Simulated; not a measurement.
# Quasiparticle gap of TiNCl (layers cut from the bulk crystal), part 2 of 2

Wanted: the gap of TiNCl (layers cut from the bulk crystal) with a many-body correction, and the time that it takes.

PBEsol, then G0W0 on it, plane waves, PAW. Known limits of the many-body steps: finite bands, screening cutoff and k mesh; no spin-orbit coupling in G0W0; screening cutoff under 40 eV in some runs; crude mesh.

So far. Step 3 (Bands along the symmetry lines): Over mesh and path the gap is 0.529 eV, direct, at k = Γ. The program's warnings for this run: xc potential rough in thin density.

### Step 4. One-shot GW

G0W0 replaces the xc potential by a self-energy built once from the orbitals of the start. Levels are corrected in the window of bands that the input names, at points of the mesh.

This step: G0W0 on PBEsol, plane waves, PAW; PAW set soft_1.

input.yaml reads:

```yaml
crystal:
  lattice:
    - [3.2132973075, 0.0, 0.0]
    - [0.0, 3.9022373204, 0.0]
    - [0.0, 0.0, 33.5]
  atoms:
    - { symbol: Cl, position: [0.0, 0.0, 0.4228414415] }
    - { symbol: Ti, position: [0.5, 0.0, 0.477159103] }
    - { symbol: "N", position: [0.5, 0.5, 0.4883901801] }
    - { symbol: "N", position: [0.0, 0.0, 0.5116098199] }
    - { symbol: Ti, position: [0.0, 0.5, 0.522840897] }
    - { symbol: Cl, position: [0.5, 0.5, 0.5771585585] }
  periodic: [true, true, false]
kpoints:
  mp_grid: { grid: [6, 4, 1] }
hamiltonian:
  xc: pbesol
  pseudopotentials: { kind: paw, paw: { folder: soft_1 }, xc_functional: pbe }
scf:
  occupations: { method: fixed }
  convergence: { dr2_threshold: 1.0e-10 }
gw:
  n_empty_bands: 499
  ecut_chi: 65.0
  qp_bands: [v2, c2]
  qp_kpoints: band_edges
  screening: { model: contour_deformation }
```

On the command line:

```sh
dft run input.yaml --threads 4 --pin off --max-ram 17510MiB --backend cpu --events-out ev --progress --plain --runs-dir out
```

Numbers of over 12 decimals in the logs are rounded to 6 here.

What it wrote:

```text
[...]
Crystal: 6 atoms, lattice volume = 420.058 Å³
Basis set: ecut = 420 eV, 8329 PW (Γ)
Bands: 30, of which v1, the nominal top of the filled ones, is band 24 counted from 1 (23 counted from 0)
Symmetry: 8 space group operations
[...]
k-points: 12 of 24
[...]
SCF iter   1: F=—  HF=-7843.643743 eV  |F-HF|=—  |Δ(HF+E_count)|=         —  Δρ=7.56e-2  dr2=3.14e1  ethr=3.10e-3  ⟨swp⟩=8.1  Hψ=2054  notcnv=0  defer=46
[...]
SCF iter  15: F=-7836.178687 eV  HF=-7836.178687 eV  |F-HF|=1.38e-10  |Δ(HF+E_count)|=  2.62e-10  Δρ=9.91e-8  dr2=4.42e-11  ethr=1.00e-12  ⟨swp⟩=15.5  Hψ=2242  notcnv=0
SCF 1 converged in 15 iterations: F = -7836.178687 eV  dr2 = 4.42e-11
[...]
G₀W₀ screening: q 1/12
[... further progress lines ...]
SCF converged after 15 iterations
Free energy (F): -7836.178687 eV
[...]
Internal energy: -7836.178687 eV  (E = F + TS)
E sigma→0 (E₀):  -7836.178687 eV
Fermi energy:    -6.376511 eV
[...]
--- Band table (eV; the first three rows and the last of 12) ---
  k-point 0: bands = [... 20 lower, -8.6410, -8.1443, -7.2740, -6.3765, -5.8405, -4.6114, -4.2680, -4.1056, ... 2 higher]
  k-point 1: bands = [... 20 lower, -8.3370, -8.1181, -7.9863, -7.7692, -4.8577, -4.6146, -4.6030, -4.1421, ... 2 higher]
  k-point 2: bands = [... 20 lower, -8.3567, -8.3567, -8.0250, -8.0250, -4.9284, -4.9284, -4.0425, -4.0425, ... 2 higher]
  k-point 11: bands = [... 20 lower, -8.9081, -8.9081, -8.5471, -8.5471, -4.3159, -4.3159, -4.1527, -4.1527, ... 2 higher]
--- G₀W₀: contour deformation, 7 samples at zero and on the imaginary axis and 1 off it, 24 q-points, 499 empty bands' worth ---
  eigenvalues of the whole cell's RPA ε∞ on this k-mesh (on a slab, of 1 + 4πα/V) = 1.1749, 2.8290, 9.2121; static W/v taken at q = 0 is 0.408393
  bands read: the sum over 523 bands ends inside a degenerate multiplet in 6 slots, whose members it reads at an even weight; the widest, k=2: bands 523 to 524 (counted from 1) at 1/2 each
  gw.qp_kpoints: band_edges: 4 of 12 stored k-points solved, in 1 pass; an edge of the gap read off the rows below is read off those points alone
    valence top: of the k-points left out ik 3 came nearest to being solved in a further pass, in band 24 (counted from 1, as in the quasiparticle table): it holds the edge there only if its correction is more favourable than any solved in that band by at least 1.028 eV; those differ by 0.669 eV
    conduction bottom: of the k-points left out ik 3 came nearest to being solved in a further pass, in band 25 (counted from 1, as in the quasiparticle table): it holds the edge there only if its correction is more favourable than any solved in that band by at least 0.745 eV; those differ by 0.096 eV
  `?` marks the rows in doubt; gw_qp.tsv's column doubts and the gw_qp event give each row's grounds
    ik  band        ε_KS         Σx   Σc(E_QP)       V_xc       Z   E_QP_lin       E_QP  E_QP is
     0    23     -7.2740   -21.3213     2.7544   -18.4230  0.6178    -7.4228    -7.4179  root
     0    24     -6.3765   -21.4503     2.2022   -19.5706  0.6129    -6.0707    -6.0540  root
     0    25     -5.8405   -13.4341    -5.6126   -20.6719  0.6046    -4.6176    -4.2153  root ?
     0    26     -4.6114   -13.5556    -6.5073   -21.6705  0.5889    -3.3225    -3.0037  root ?
     2    23     -8.0250   -21.1934     3.0304   -17.8161  0.6132    -8.4179    -8.3720  root
     2    24     -8.0250   -21.1934     3.0304   -17.8161  0.6132    -8.4179    -8.3720  root
     2    25     -4.9284   -13.0764    -6.2729   -20.8782  0.5923    -3.7156    -3.3994  root ?
     2    26     -4.9284   -13.0764    -6.2729   -20.8782  0.5923    -3.7156    -3.3994  root ?
     7    23     -7.8150   -20.9274     2.8224   -18.1422  0.6044    -7.7781    -7.7778  root
     7    24     -7.7039   -21.1943     2.9341   -18.2569  0.6047    -7.7072    -7.7072  root
     7    25     -4.9518   -13.5869    -5.7413   -20.9123  0.5973    -3.7526    -3.3678  root ?
     7    26     -4.7314   -13.2153    -6.1503   -20.9029  0.5917    -3.5369    -3.1941  root ?
    10    23     -7.7071   -20.8657     2.8528   -18.1197  0.6037    -7.6028    -7.6003  root
    10    24     -7.7071   -20.8657     2.8528   -18.1197  0.6037    -7.6028    -7.6003  root
    10    25     -4.7326   -13.4180    -5.9542   -20.9588  0.5929    -3.5221    -3.1461  root ?
    10    26     -4.7326   -13.4180    -5.9542   -20.9588  0.5929    -3.5221    -3.1461  root ?
```

Wall time 9.7 min (4 threads of Arm Neoverse N1, shared host); peak memory 3.5 GiB; 37 min of CPU time.

This step gave:

```
bands summed                                    : 523
plane waves in the screening matrix             : 505
q-points in the mesh                            : 24
G0W0 gap over the corrected points              : 1.839 eV
k of the valence top                            : 0, 0, 0
k of the conduction bottom                      : 0, 0, 0
starting gap on the mesh                        : 0.5360 eV
Z at the valence top                            : 0.6129
Z at the conduction bottom                      : 0.6046
least direct G0W0 gap over the corrected points : 1.839 eV
```

Over 4 of 12 irreducible mesh points the G0W0 gap is 1.839 eV, direct, at k = Γ. The PBEsol gap of this run on the mesh is 0.536 eV. The two states that bound the G0W0 gap lie that far apart at the start, so the correction of the gap is 1.839 − 0.536 = +1.303 eV. The start of this run differs from the step before in mesh (6×6×1 and 6×4×1). The program marks 8 of the 16 corrected levels as in doubt (energies apart, Z under floor), among them the conduction bottom.

Labels follow the order of the start: v1 is the top filled band, c1 the lowest empty one; levels that stay degenerate share a row, the window can cut a multiplet, doubted levels are not marked in this list, bands outside the window were not corrected, and the list may be a part of the corrected levels. The levels before and after the correction (eV, zero at the valence-band top of each column):

|  | conduction bottom | valence top |
| --- | --- | --- |
| Kohn-Sham | 0.54 | 0.00 |
| G0W0 | 1.84 | 0.00 |

|  | level | occupation | energy (eV) |
| --- | --- | --- | --- |
| Kohn-Sham | Γ v2 | 2 | -0.897 |
| Kohn-Sham | Γ v1 | 2 | 0.000 |
| Kohn-Sham | Γ c1 | 0 | 0.536 |
| Kohn-Sham | Γ c2 | 0 | 1.765 |
| G0W0 | Γ v2 | 2 | -1.364 |
| G0W0 | Γ v1 | 2 | 0.000 |
| G0W0 | Γ c1 | 0 | 1.839 |
| G0W0 | Γ c2 | 0 | 3.050 |

The parts of the quasiparticle energy for the two states that bound the G0W0 gap, in eV on the run's own scale (QP = start + Σx + Σc − Vxc, with Σc at the quasiparticle energy):

| edge | k | band | start | Σx | Σc | Vxc | Z | QP |
| --- | --- | --- | --- | --- | --- | --- | --- | --- |
| valence top | Γ | 24 | −6.377 | −21.450 | 2.202 | −19.571 | 0.613 | −6.054 |
| conduction bottom | Γ | 25 | −5.840 | −13.434 | −5.613 | −20.672 | 0.605 | −4.215 |

### Step 5. Spin-orbit coupling in PBEsol

This run has two-component orbitals with spin-orbit coupling.

This step: DFT, PBEsol with spin-orbit coupling, plane waves, PAW; PAW set soft_1.

input.yaml reads:

```yaml
crystal:
  lattice:
    - [3.2132973075, 0.0, 0.0]
    - [0.0, 3.9022373204, 0.0]
    - [0.0, 0.0, 33.5]
  atoms:
    - { symbol: Cl, position: [0.0, 0.0, 0.4228414415] }
    - { symbol: Ti, position: [0.5, 0.0, 0.477159103] }
    - { symbol: "N", position: [0.5, 0.5, 0.4883901801] }
    - { symbol: "N", position: [0.0, 0.0, 0.5116098199] }
    - { symbol: Ti, position: [0.0, 0.5, 0.522840897] }
    - { symbol: Cl, position: [0.5, 0.5, 0.5771585585] }
  periodic: [true, true, false]
kpoints:
  mp_grid: { grid: [8, 6, 1] }
  band_path:
    path: [[0, 0, 0], [0.5, 0, 0], [0.5, 0.5, 0], [0, 0.5, 0], [0, 0, 0]]
    npoints: 10
hamiltonian:
  xc: pbesol
  pseudopotentials: { kind: paw_fr, paw: { folder: soft_1 }, xc_functional: pbe }
scf:
  occupations: { method: fermi_dirac, width: 0.02 }
  n_extra_bands: 12
magnetization:
  noncollinear: true
  spin_orbit: true
output:
  eigenvalues: true
  forces: true
  stress: true
```

What it wrote:

```text
[...]
non-collinear run that drives no moment, with spin-orbit: no starting moment large enough to seed its density (crystal.atoms[].spin), no starting occupations that ask for one, no magnetisation constraint and no magnetic field, so the semilocal B_xc is pinned to zero
Crystal: 6 atoms, lattice volume = 420.058 Å³
Basis set: ecut = 420 eV, 8329 PW (Γ), exchange–correlation on 48×54×450 points (8 copies of the dense FFT grid, shifted against one another)
Bands: 60, of which v1, the nominal top of the filled ones, is band 48 counted from 1 (47 counted from 0)
Symmetry: 8 space group operations + 8 with time reversal
[...]
k-points: 20 of 48
Projection manifold: j_resolved (fully-relativistic pseudo-atomic orbitals)
[...]
SCF iter   1: F=—  HF=-7843.802585 eV  |F-HF|=—  |Δ(HF+E_count)|=         —  Δρ=7.55e-2  dr2=3.14e1  dr2_m=0.00e0 (ungated)  ethr=3.10e-3  |M|=0.00e0 ∫|m|=0.00e0 μB  |m|>n=0.0e0 m-floor=0.0e0 τ_xc=0.0e0  β_m=0.30  ⟨swp⟩=11.7  Hψ=4280  notcnv=0  defer=12
[...]
spin=Noncollinear: Resta preconditioning applied to the charge; magnetization (m_x, m_y, m_z) channels mix plain (no charge-response kernel on spin).
SCF iter   2: F=—  HF=-7836.599366 eV  |F-HF|=—  |Δ(HF+E_count)|=    7.20e0  Δρ=1.68e-2  dr2=1.04e0  dr2_m=0.00e0 (ungated)  ethr=3.10e-3  |M|=0.00e0 ∫|m|=0.00e0 μB  |m|>n=0.0e0 m-floor=0.0e0 τ_xc=0.0e0  β_m=0.30  ⟨swp⟩=5.2  Hψ=1724  notcnv=0  defer=94
[...]
SCF iter  10: F=-7836.324856 eV  HF=-7836.324856 eV  |F-HF|=1.03e-8  |Δ(HF+E_count)|=   1.58e-7  Δρ=2.11e-6  dr2=1.97e-8  dr2_m=0.00e0 (ungated)  ethr=2.08e-10  |M|=0.00e0 ∫|m|=0.00e0 μB  |m|>n=0.0e0 m-floor=0.0e0 τ_xc=0.0e0  ⟨swp⟩=18.8  Hψ=4150  notcnv=0
SCF 1 converged in 10 iterations: F = -7836.324856 eV  dr2 = 1.97e-8
[...]
SCF converged after 10 iterations
Magnetization: |M| = 0.0000 μB,  M = (+0.0000, +0.0000, +0.0000) μB
Absolute magnetization: 0.0000 μB (∫|m|)
  site 0: m = (+0.0000, +0.0000, +0.0000) μB, |m| = 0.0000 μB  (R = 1.00 Å)
  site 1: m = (+0.0000, +0.0000, +0.0000) μB, |m| = 0.0000 μB  (R = 0.82 Å)
  site 2: m = (+0.0000, +0.0000, +0.0000) μB, |m| = 0.0000 μB  (R = 0.82 Å)
  site 3: m = (+0.0000, +0.0000, +0.0000) μB, |m| = 0.0000 μB  (R = 0.82 Å)
  site 4: m = (+0.0000, +0.0000, +0.0000) μB, |m| = 0.0000 μB  (R = 0.82 Å)
  site 5: m = (+0.0000, +0.0000, +0.0000) μB, |m| = 0.0000 μB  (R = 1.00 Å)
Free energy (F): -7836.324856 eV
[...]
Internal energy: -7836.324856 eV  (E = F + TS)
E sigma→0 (E₀):  -7836.324856 eV
Entropy (-TS):   -0.000000 eV (-0.000 meV/atom)
Fermi energy:    -6.094892 eV
[...]
--- Forces (eV/Å), atoms counted from 1 ---
  atom   1  Cl     0.00000000    -0.00000000    -0.06269118
  atom   2  Ti     0.00000000     0.00000000    -0.02817577
  atom   3  N      0.00000000    -0.00000000    -0.00705940
  atom   4  N     -0.00000000     0.00000000     0.00705940
  atom   5  Ti    -0.00000000    -0.00000000     0.02817577
  atom   6  Cl    -0.00000000     0.00000000     0.06269118
  max |Σ_I F_I| component: 0.00e0 eV/Å
--- 2D stress c σ (N/m, compression-positive) ---
        1.417676       0.000000       0.000000
        0.000000       1.390712       0.000000
        0.000000       0.000000       0.000000
  P = ½ c Tr σ = 1.4042 N/m
--- Band table (eV; the first three rows and the last of 20) ---
  k-point 0: bands = [... 44 lower, -7.2667, -7.2667, -6.3617, -6.3617, -5.8281, -5.8281, -4.6001, -4.6001, ... 8 higher]
  k-point 1: bands = [... 44 lower, -7.5863, -7.5863, -7.2802, -7.2802, -5.2674, -5.2674, -4.5058, -4.5058, ... 8 higher]
  k-point 2: bands = [... 44 lower, -8.0889, -8.0889, -7.8849, -7.8849, -4.8217, -4.8217, -4.7241, -4.7241, ... 8 higher]
  k-point 19: bands = [... 44 lower, -8.5436, -8.5436, -8.5436, -8.5436, -4.3039, -4.3039, -4.3039, -4.3039, ... 8 higher]
```

The job ended after 2.7 min (4 threads; peak memory 2.1 GiB; 10 min of CPU time).

Numbers from this step:

| Property | Result |
| --- | --- |
| filled bands | 48 |
| gap | 0.5336 eV |
| valence top at | Γ |
| conduction bottom at | Γ |
| least direct gap | 0.5336 eV |
| cell height | 33.5 Å |
| thickness between outer atoms | 5.170 Å |
| ionisation potential (top face) | 6.362 eV |
| electron affinity (top face) | 5.828 eV |

Over mesh and path the gap is 0.534 eV, direct, at k = Γ. PBEsol+SOC against PBEsol: 0.534 − 0.529 = +0.005 eV. The runs also differ in mesh (6×6×1 and 8×6×1), so how much of this comes from spin-orbit coupling alone is not known.

### Step 6. The runs together

Each gap is the least one over the points named; times are wall times on shared hosts, not benchmarks. A G0W0 time includes the run's own self-consistent start. Rows marked * are further runs, not shown as steps, whose inputs differ from the G0W0 step on the same start in the columns given; solver thresholds can differ too. Rows marked ? have an edge level that the program doubts.

| level | mesh | files, cutoff | bands summed, screening | points | gap (eV) | valence top | conduction bottom | least direct gap (eV) | time |
| --- | --- | --- | --- | --- | --- | --- | --- | --- | --- |
| PBEsol | 6×6×1 | soft_1 PAW, 420 eV | - | mesh and path | 0.529 | Γ | Γ | 0.529 | 18 s |
| PBEsol+SOC | 8×6×1 | soft_1 PAW, 420 eV | - | mesh and path | 0.534 | Γ | Γ | 0.534 | 2.7 min |
| G0W0@PBEsol*? | 6×4×1 | soft_1 PAW, 420 eV | 106, 19.5 eV | 4 of 12 irreducible mesh points | 2.560 | Γ | Γ | 2.560 | 74 s |
| G0W0@PBEsol*? | 6×4×1 | soft_1 PAW, 420 eV | 256, 39 eV | 4 of 12 irreducible mesh points | 1.969 | Γ | Γ | 1.969 | 2.6 min |
| G0W0@PBEsol? | 6×4×1 | soft_1 PAW, 420 eV | 523, 65 eV | 4 of 12 irreducible mesh points | 1.839 | Γ | Γ | 1.839 | 9.7 min |
| G0W0@PBEsol*? | 8×6×1 | soft_1 PAW, 420 eV | 256, 39 eV | 6 of 20 irreducible mesh points | 1.875 | Γ | Γ | 1.875 | 6.9 min |
| G0W0@PBEsol*? | 2×2×1 | soft_1 PAW, 420 eV | 256, 39 eV | all 4 irreducible mesh points | 1.479 | Γ | Γ | 1.479 | 34 s |
| G0W0@PBEsol*? | 4×2×1 | soft_1 PAW, 420 eV | 256, 39 eV | 3 of 6 irreducible mesh points | 2.013 | Γ | Γ | 2.013 | 56 s |

### Step 7. What came out

```json
{
 "PBEsol gap over mesh and path": "0.529 eV, direct, at k = Γ",
 "G0W0@PBEsol gap over 4 of 12 irreducible mesh points": "1.839 eV, direct, at k = Γ",
 "PBEsol+SOC gap over mesh and path": "0.534 eV",
 "GW settings": "6×4×1 mesh, 499 empty bands, screening to 65 eV, PAW set soft_1 files",
 "known limits": "finite bands, screening cutoff and k mesh; no spin-orbit coupling in G0W0; screening cutoff under 40 eV in some runs; crude mesh"
}
```

What this shows: Over 4 of 12 irreducible mesh points the G0W0 gap is 1.839 eV, direct, at k = Γ. The PBEsol gap of this run on the mesh is 0.536 eV. The two states that bound the G0W0 gap lie that far apart at the start, so the correction of the gap is 1.839 − 0.536 = +1.303 eV. The valence state moves by −6.054 − (−6.377) = +0.323 eV and the conduction state by −4.215 − (−5.840) = +1.625 eV, on the run's own scale; how far single levels stand from their limit in bands is not shown. Both edges that PBEsol shows over mesh and path lie at k points where levels were corrected. Levels at other points were not corrected, so a lower G0W0 gap elsewhere in the zone is not ruled out. From 106 bands and 19.5 eV to 523 bands and 65 eV the gap moves by 1.839 − 2.560 = −0.721 eV (rung by rung 2.560, 1.969, 1.839 eV); bands and screening cutoff rise together, so their parts are not told apart. An edge row is in doubt in the runs with 106, 256 and 523 bands, so no limit is drawn and it is not known. With the 8×6×1 mesh in place of the 6×4×1 mesh and all else as in the G0W0@PBEsol row with 256 bands, the gap differs by 1.875 − 1.969 = −0.094 eV, and that of the start by 0.533 − 0.536 = −0.003 eV. The program doubts an edge level of G0W0@PBEsol with 256 bands (8×6×1, soft_1 PAW). The program doubts an edge level of G0W0@PBEsol with 256 bands (6×4×1, soft_1 PAW). With the 2×2×1 mesh in place of the 6×4×1 mesh and all else as in the G0W0@PBEsol row with 256 bands, the gap differs by 1.479 − 1.969 = −0.490 eV, and that of the start by 0.430 − 0.536 = −0.106 eV. The program doubts an edge level of G0W0@PBEsol with 256 bands (2×2×1, soft_1 PAW). The program doubts an edge level of G0W0@PBEsol with 256 bands (6×4×1, soft_1 PAW). With the 4×2×1 mesh in place of the 6×4×1 mesh and all else as in the G0W0@PBEsol row with 256 bands, the gap differs by 2.013 − 1.969 = +0.044 eV, and that of the start by 0.570 − 0.536 = +0.034 eV. The program doubts an edge level of G0W0@PBEsol with 256 bands (4×2×1, soft_1 PAW). The program doubts an edge level of G0W0@PBEsol with 256 bands (6×4×1, soft_1 PAW). PBEsol+SOC against PBEsol: 0.534 − 0.529 = +0.005 eV. The runs also differ in mesh (6×6×1 and 8×6×1), so how much of this comes from spin-orbit coupling alone is not known. What spin-orbit coupling does to the G0W0 levels was not computed, so no sum with the G0W0 gap is formed. For the G0W0 step: the program marks 8 of the 16 corrected levels as in doubt (energies apart, Z under floor), among them the conduction bottom. The G0W0 runs are scalar-relativistic. G0W0 is shown with one set of atomic data (soft_1 PAW), so the error from the files is not known here. A screening cutoff under 40 eV is crude: G0W0@PBEsol with 106 bands at 19.5 eV and G0W0@PBEsol with 256 bands at 39 eV. The 2×2×1 and 4×2×1 mesh is crude for this cell: the images of its supercell lie only 6 Å apart. Failed or unusable runs on PBEsol in this series, left out of the table: G0W0@PBEsol (6×4×1 mesh, soft_1 PAW files, 420 eV, 918 empty bands) reached its time limit after 25 min.

[Paths, hosts, dates, memory and timing lines, banners, echoed tables and standing remarks are left out of the program output.]

[Logs are printed without paths, hosts, clocks, repeated set-up lines and the standing remarks that a program may print on its own settings, such as how far it seeks lower states.]

[Runs of the session that timed out or met a known fault of the program may be left out.]

[Cells called generated may have been cut or substituted from an entry of the Crystallography Open Database or the Materials Project.]

[Hosts, paths, dates, database ids (printed as entryN), source tags and the programs' standing remarks are cut or masked in the printed files.]
